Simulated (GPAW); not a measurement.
# Mo L₃ ELNES/XANES of MoSe2 (R3m) from DFT, part 2 of 2

Aim: the dependence of the Mo L₃ near-edge features of MoSe2 (R3m) on volume.

GPAW 26.7.0; X-ray absorption from dipole matrix elements to empty bands, plane-wave PAW LDA.

So far. Step 8 (Spectrum with FCH, Mo atom 1): Against the first run the r.m.s. difference is 4 %. The highest intensity below 24 eV stays at 1.2 eV. Step 10 (Spectrum with FCH, Mo atom 1): The scaled spectrum changes by 4 % r.m.s. The highest intensity below 24 eV stays at 1.2 eV.

## (12) Spectrum with FCH, Mo atom 1

Changed against the first core-hole run: volume scale from 1 to 1.06.

Contents of xas.py:

```python
import numpy as np
from ase import Atoms
from ase.parallel import parprint, paropen
from gpaw import GPAW, PW, FermiDirac, Mixer, MixerDif, setup_paths
from gpaw.test import gen
setup_paths.insert(0, '.')
gen('Mo', name='fch2p', xcname='LDA', corehole=(2, 1, 1), write_xml=True)
from gpaw.mpi import world
world.barrier()

atoms = Atoms('Mo3Se6',
    cell=[[-5.03485101, -2.90687259, 0],
     [5.03485101, -2.90687259, 0],
     [1.67828367, 0.96895753, 6.59077728]],
    scaled_positions=[[0.3333, 0, 0.9999],
     [0.99996667, 0.33333333, 0.9999],
     [0.66663333, 0.66666667, 0.9999],
     [0.5833, 0, 0.7499],
     [0.24996667, 0.33333333, 0.7499],
     [0.91663333, 0.66666667, 0.7499],
     [0.74963333, 0, 0.2489],
     [0.4163, 0.33333333, 0.2489],
     [0.08296667, 0.66666667, 0.2489]],
    pbc=True)
atoms.calc = calc = GPAW(legacy_gpaw=True, mode=PW(430, force_complex_dtype=True), xc='LDA', setups={0: 'fch2p'},
    kpts={'size': (4, 4, 3), 'gamma': True}, occupations=FermiDirac(0.02),
    charge=0, mixer=Mixer(0.1, 5, 50), maxiter=150,
    convergence={'density': 0.0001, 'eigenstates': 1e-6}, txt='scf.txt')
energy = atoms.get_potential_energy() + calc.get_reference_energy()
ef = calc.get_fermi_level()
out = dict(energy=energy, fermi=ef, forces=atoms.get_forces().tolist())
parprint(f'all-electron energy {energy:.4f} eV, Fermi level {ef:.4f} eV')
ev = np.array([[calc.get_eigenvalues(k, s) for k in range(len(calc.get_ibz_k_points()))] for s in range(calc.get_number_of_spins())])
out['homo'], out['lumo'], out['counts'] = ev[ev < ef].max(), ev[ev > ef].min(), sorted(set((ev < ef).sum((0, 2)).tolist()))
out['filled'] = (ev[:, 0] < ef).sum(1).tolist()

from ase.units import Ha
from gpaw.xas import dipole_matrix_elements
nb = int(calc.get_number_of_electrons() / 2) + 133
top, nb = nb, nb + 8 + nb // 12
nscf = calc.fixed_density(kpts={'size': (5, 5, 4), 'gamma': True}, nbands=nb,
    convergence={'bands': top, 'eigenstates': 5e-3}, maxiter=60, txt='nscf.txt')
cell = atoms.cell.array
ops = [cell.T @ U.T @ np.linalg.inv(cell.T) for U in nscf.wfs.kd.symmetry.op_scc]
filled = [39]  # bands filled in the ground state, by spin
E = np.arange(-6, 34, 0.1)
fwhm = np.interp(E, [4, 25], [1.78, 3.5])
Y, X, zero, highest = 0, 0, 1e9, 1e9
for spin in range(nscf.get_number_of_spins()):
    wfs = nscf.wfs
    mine = wfs.bd.get_slice()  # this rank's bands
    A = dipole_matrix_elements(wfs.setups[0])
    eps = np.zeros((wfs.kd.nibzkpts, nb))
    d = np.zeros((3, A.shape[1], wfs.kd.nibzkpts, nb), complex)
    for kpt in wfs.kpt_u:
        if kpt.s == spin and 0 in kpt.P_ani:
            eps[kpt.k, mine] = kpt.eps_n * Ha
            d[:, :, kpt.k, mine] = (kpt.weight * wfs.nspins / 2) ** 0.5 * np.inner(A, kpt.P_ani[0])
    world.sum(eps)
    world.sum(d)
    T = np.einsum('amkn,bmkn->abkn', d, d.conj()).real
    T = sum(np.einsum('ai,ijkn,bj->abkn', R, T, R) for R in ops) / len(ops)
    empty = np.ones_like(eps, bool) & (np.arange(nb) >= filled[spin])
    zero, highest = min(zero, eps[empty].min()), min(highest, eps[:, top - 1].min())
    lines = [(eps, T, empty)] if spin == 0 else lines + [(eps, T, empty)]
for eps, T, empty in lines:
    f = np.einsum('aakn->akn', T).reshape(3, -1)
    x = eps.ravel() - zero
    w = np.interp(x, E, fwhm) / 2.35482
    g = np.exp(-0.5 * ((E[:, None] - x) / w) ** 2) / (w * (2 * np.pi) ** 0.5)
    Y = Y + (f * empty.ravel()) @ g.T
    X = X + (f * ~empty.ravel()) @ g.T
out.update(E=E.round(2).tolist(), xas=Y.tolist(), xes=X.tolist(), zero=zero, valid=highest - zero, nk=len(eps), nb=nb)
for i in range(0, len(E), 10):
    parprint(f'{E[i]:7.2f}', *(f'{v:10.3e}' for v in Y[:, i]))
import json
with paropen('out.json', 'w') as f:
    json.dump(out, f)
```

Started as:

```bash
$ OMP_NUM_THREADS=1 mpirun -n 4 gpaw python xas.py
```

Wall time 4 min (4 MPI ranks of Arm Neoverse V1, shared host); peak memory 0.54 GiB.

```tsv
E (eV)	first run	this run
-2.0	0.01	0.01
-1.0	0.28	0.34
0.0	2.21	2.52
1.0	4.69	5.02
2.0	3.75	3.70
3.0	1.72	1.49
4.0	0.51	0.35
5.0	0.21	0.20
6.0	0.32	0.35
7.0	0.48	0.50
8.0	0.64	0.62
9.0	0.70	0.67
10.0	0.66	0.63
11.0	0.61	0.59
12.0	0.57	0.56
13.0	0.55	0.52
14.0	0.50	0.48
15.0	0.48	0.47
16.0	0.48	0.49
17.0	0.50	0.52
18.0	0.53	0.55
19.0	0.55	0.57
20.0	0.56	0.58
21.0	0.57	0.58
22.0	0.56	0.56
23.0	0.53	0.52
24.0	0.49	0.48
25.0	0.46	0.48
26.0	0.46	0.49
27.0	0.48	0.49
28.0	0.47	0.48
29.0	0.47	0.48
30.0	0.46	0.48
31.0	0.46	0.48
32.0	0.46	0.48
```

Against the first run the r.m.s. difference is 8 %. The highest intensity below 24 eV goes from 1.2 eV (4.79) to 1.2 eV (5.05).

The photon energy of the zero moves by +0.08 eV.

## (13) The volumes side by side

```tsv
volume	nearest distance (Å)	shift of the zero (eV)	maximum 1 (eV above own zero)	maximum 2 (eV above own zero)
0.94	2.440	-0.10	1.4	9.2
0.97	2.465	-0.04	1.2	9.2
1	2.491	+0.00	1.2	9.0
1.03	2.515	+0.04	1.2	9.0
1.06	2.539	+0.08	1.2	8.8
```

The curves, each shifted by its zero's change so that they share one photon-energy axis, counted from the zero at V × 1:

```tsv
E (eV)	V × 0.94	V × 0.97	V × 1	V × 1.03	V × 1.06
-2.0	0.01	0.01	0.01	0.01	0.01
-1.0	0.31	0.30	0.28	0.28	0.28
0.0	2.18	2.19	2.21	2.25	2.29
1.0	4.41	4.55	4.69	4.81	4.93
2.0	3.57	3.67	3.75	3.82	3.88
3.0	1.78	1.76	1.72	1.68	1.63
4.0	0.65	0.58	0.51	0.45	0.40
5.0	0.24	0.22	0.21	0.20	0.20
6.0	0.31	0.32	0.32	0.33	0.34
7.0	0.48	0.48	0.48	0.49	0.49
8.0	0.65	0.64	0.64	0.63	0.62
9.0	0.72	0.71	0.70	0.68	0.67
10.0	0.69	0.68	0.66	0.65	0.63
11.0	0.63	0.62	0.61	0.60	0.59
12.0	0.58	0.58	0.57	0.56	0.56
13.0	0.56	0.55	0.55	0.54	0.53
14.0	0.53	0.52	0.50	0.49	0.49
15.0	0.49	0.48	0.48	0.47	0.47
16.0	0.48	0.48	0.48	0.48	0.49
17.0	0.49	0.49	0.50	0.51	0.52
18.0	0.51	0.52	0.53	0.54	0.55
19.0	0.53	0.54	0.55	0.56	0.57
20.0	0.54	0.55	0.56	0.57	0.58
21.0	0.56	0.56	0.57	0.58	0.58
22.0	0.56	0.56	0.56	0.56	0.56
23.0	0.54	0.54	0.53	0.53	0.52
24.0	0.51	0.50	0.49	0.49	0.49
25.0	0.47	0.47	0.46	0.47	0.48
26.0	0.45	0.45	0.46	0.48	0.49
27.0	0.45	0.46	0.48	0.48	0.49
28.0	0.46	0.47	0.47	0.48	0.48
29.0	0.46	0.46	0.47	0.47	0.48
30.0	0.44	0.45	0.46	0.47	0.48
31.0	0.44	0.45	0.46	0.47	0.48
32.0	0.44	0.45	0.46	0.47	0.48
```

## (14) Results

* absorber and edge: Mo L₃, atom 1 of the ground-state input (counted from 1)
* surroundings: 6 Se at 2.49 Å (trigonal prismatic, site symmetry 3m)
* highest intensity below 24 eV: 1.2 eV above the zero, height 4.79

From V × 0.94 to V × 1.06 the nearest distance grows by 0.100 Å and the zero moves by +0.17 eV. Above their own zero, the maxima move from 1.4 to 1.2 eV and from 9.2 to 8.8 eV. The Mo L₃ edge of atom 1, with 6 Se at 2.49 Å (trigonal prismatic, site symmetry 3m), has its highest intensity of the first 24 eV at 1.2 eV above the zero, 4.8 times the mean level of the first 20 eV (Gaussian full width 1.78 eV up to 4 eV, rising linearly to 3.5 eV at 25 eV). At the Mo L₃ edge of atom 1 polarisation matters most near 2.6 eV, where the curves differ by 1.1 on this scale. Only the L₃ part is meant: spin–orbit coupling of the core level isn't computed and the L₂ copy isn't added. The script folds with a Gaussian, whereas the core hole's own line is a Lorentzian, so the onset is too steep and the first peak too high. The holes are only 5.7 Å apart, so the shape is probably not converged with cell size; no larger cell was run here. The structure is a published determination, not relaxed.

[Logs are printed without paths, hosts, clocks, repeated set-up lines and the standing remarks that a program may print on its own settings, such as how far it seeks lower states.]

[Hosts, paths, dates, database ids (printed as entryN), source tags and the programs' standing remarks are cut or masked in the printed files.]

[Lists of maxima count a maximum above −3 eV only where it reaches 4 % of the highest in the window and stands out from its surroundings by 2 % of it (1.5 % where it reaches 55 %); shoulders and weaker maxima are passed over, and of the rest the first, up to two pre-edge ones and the few strongest are named.]
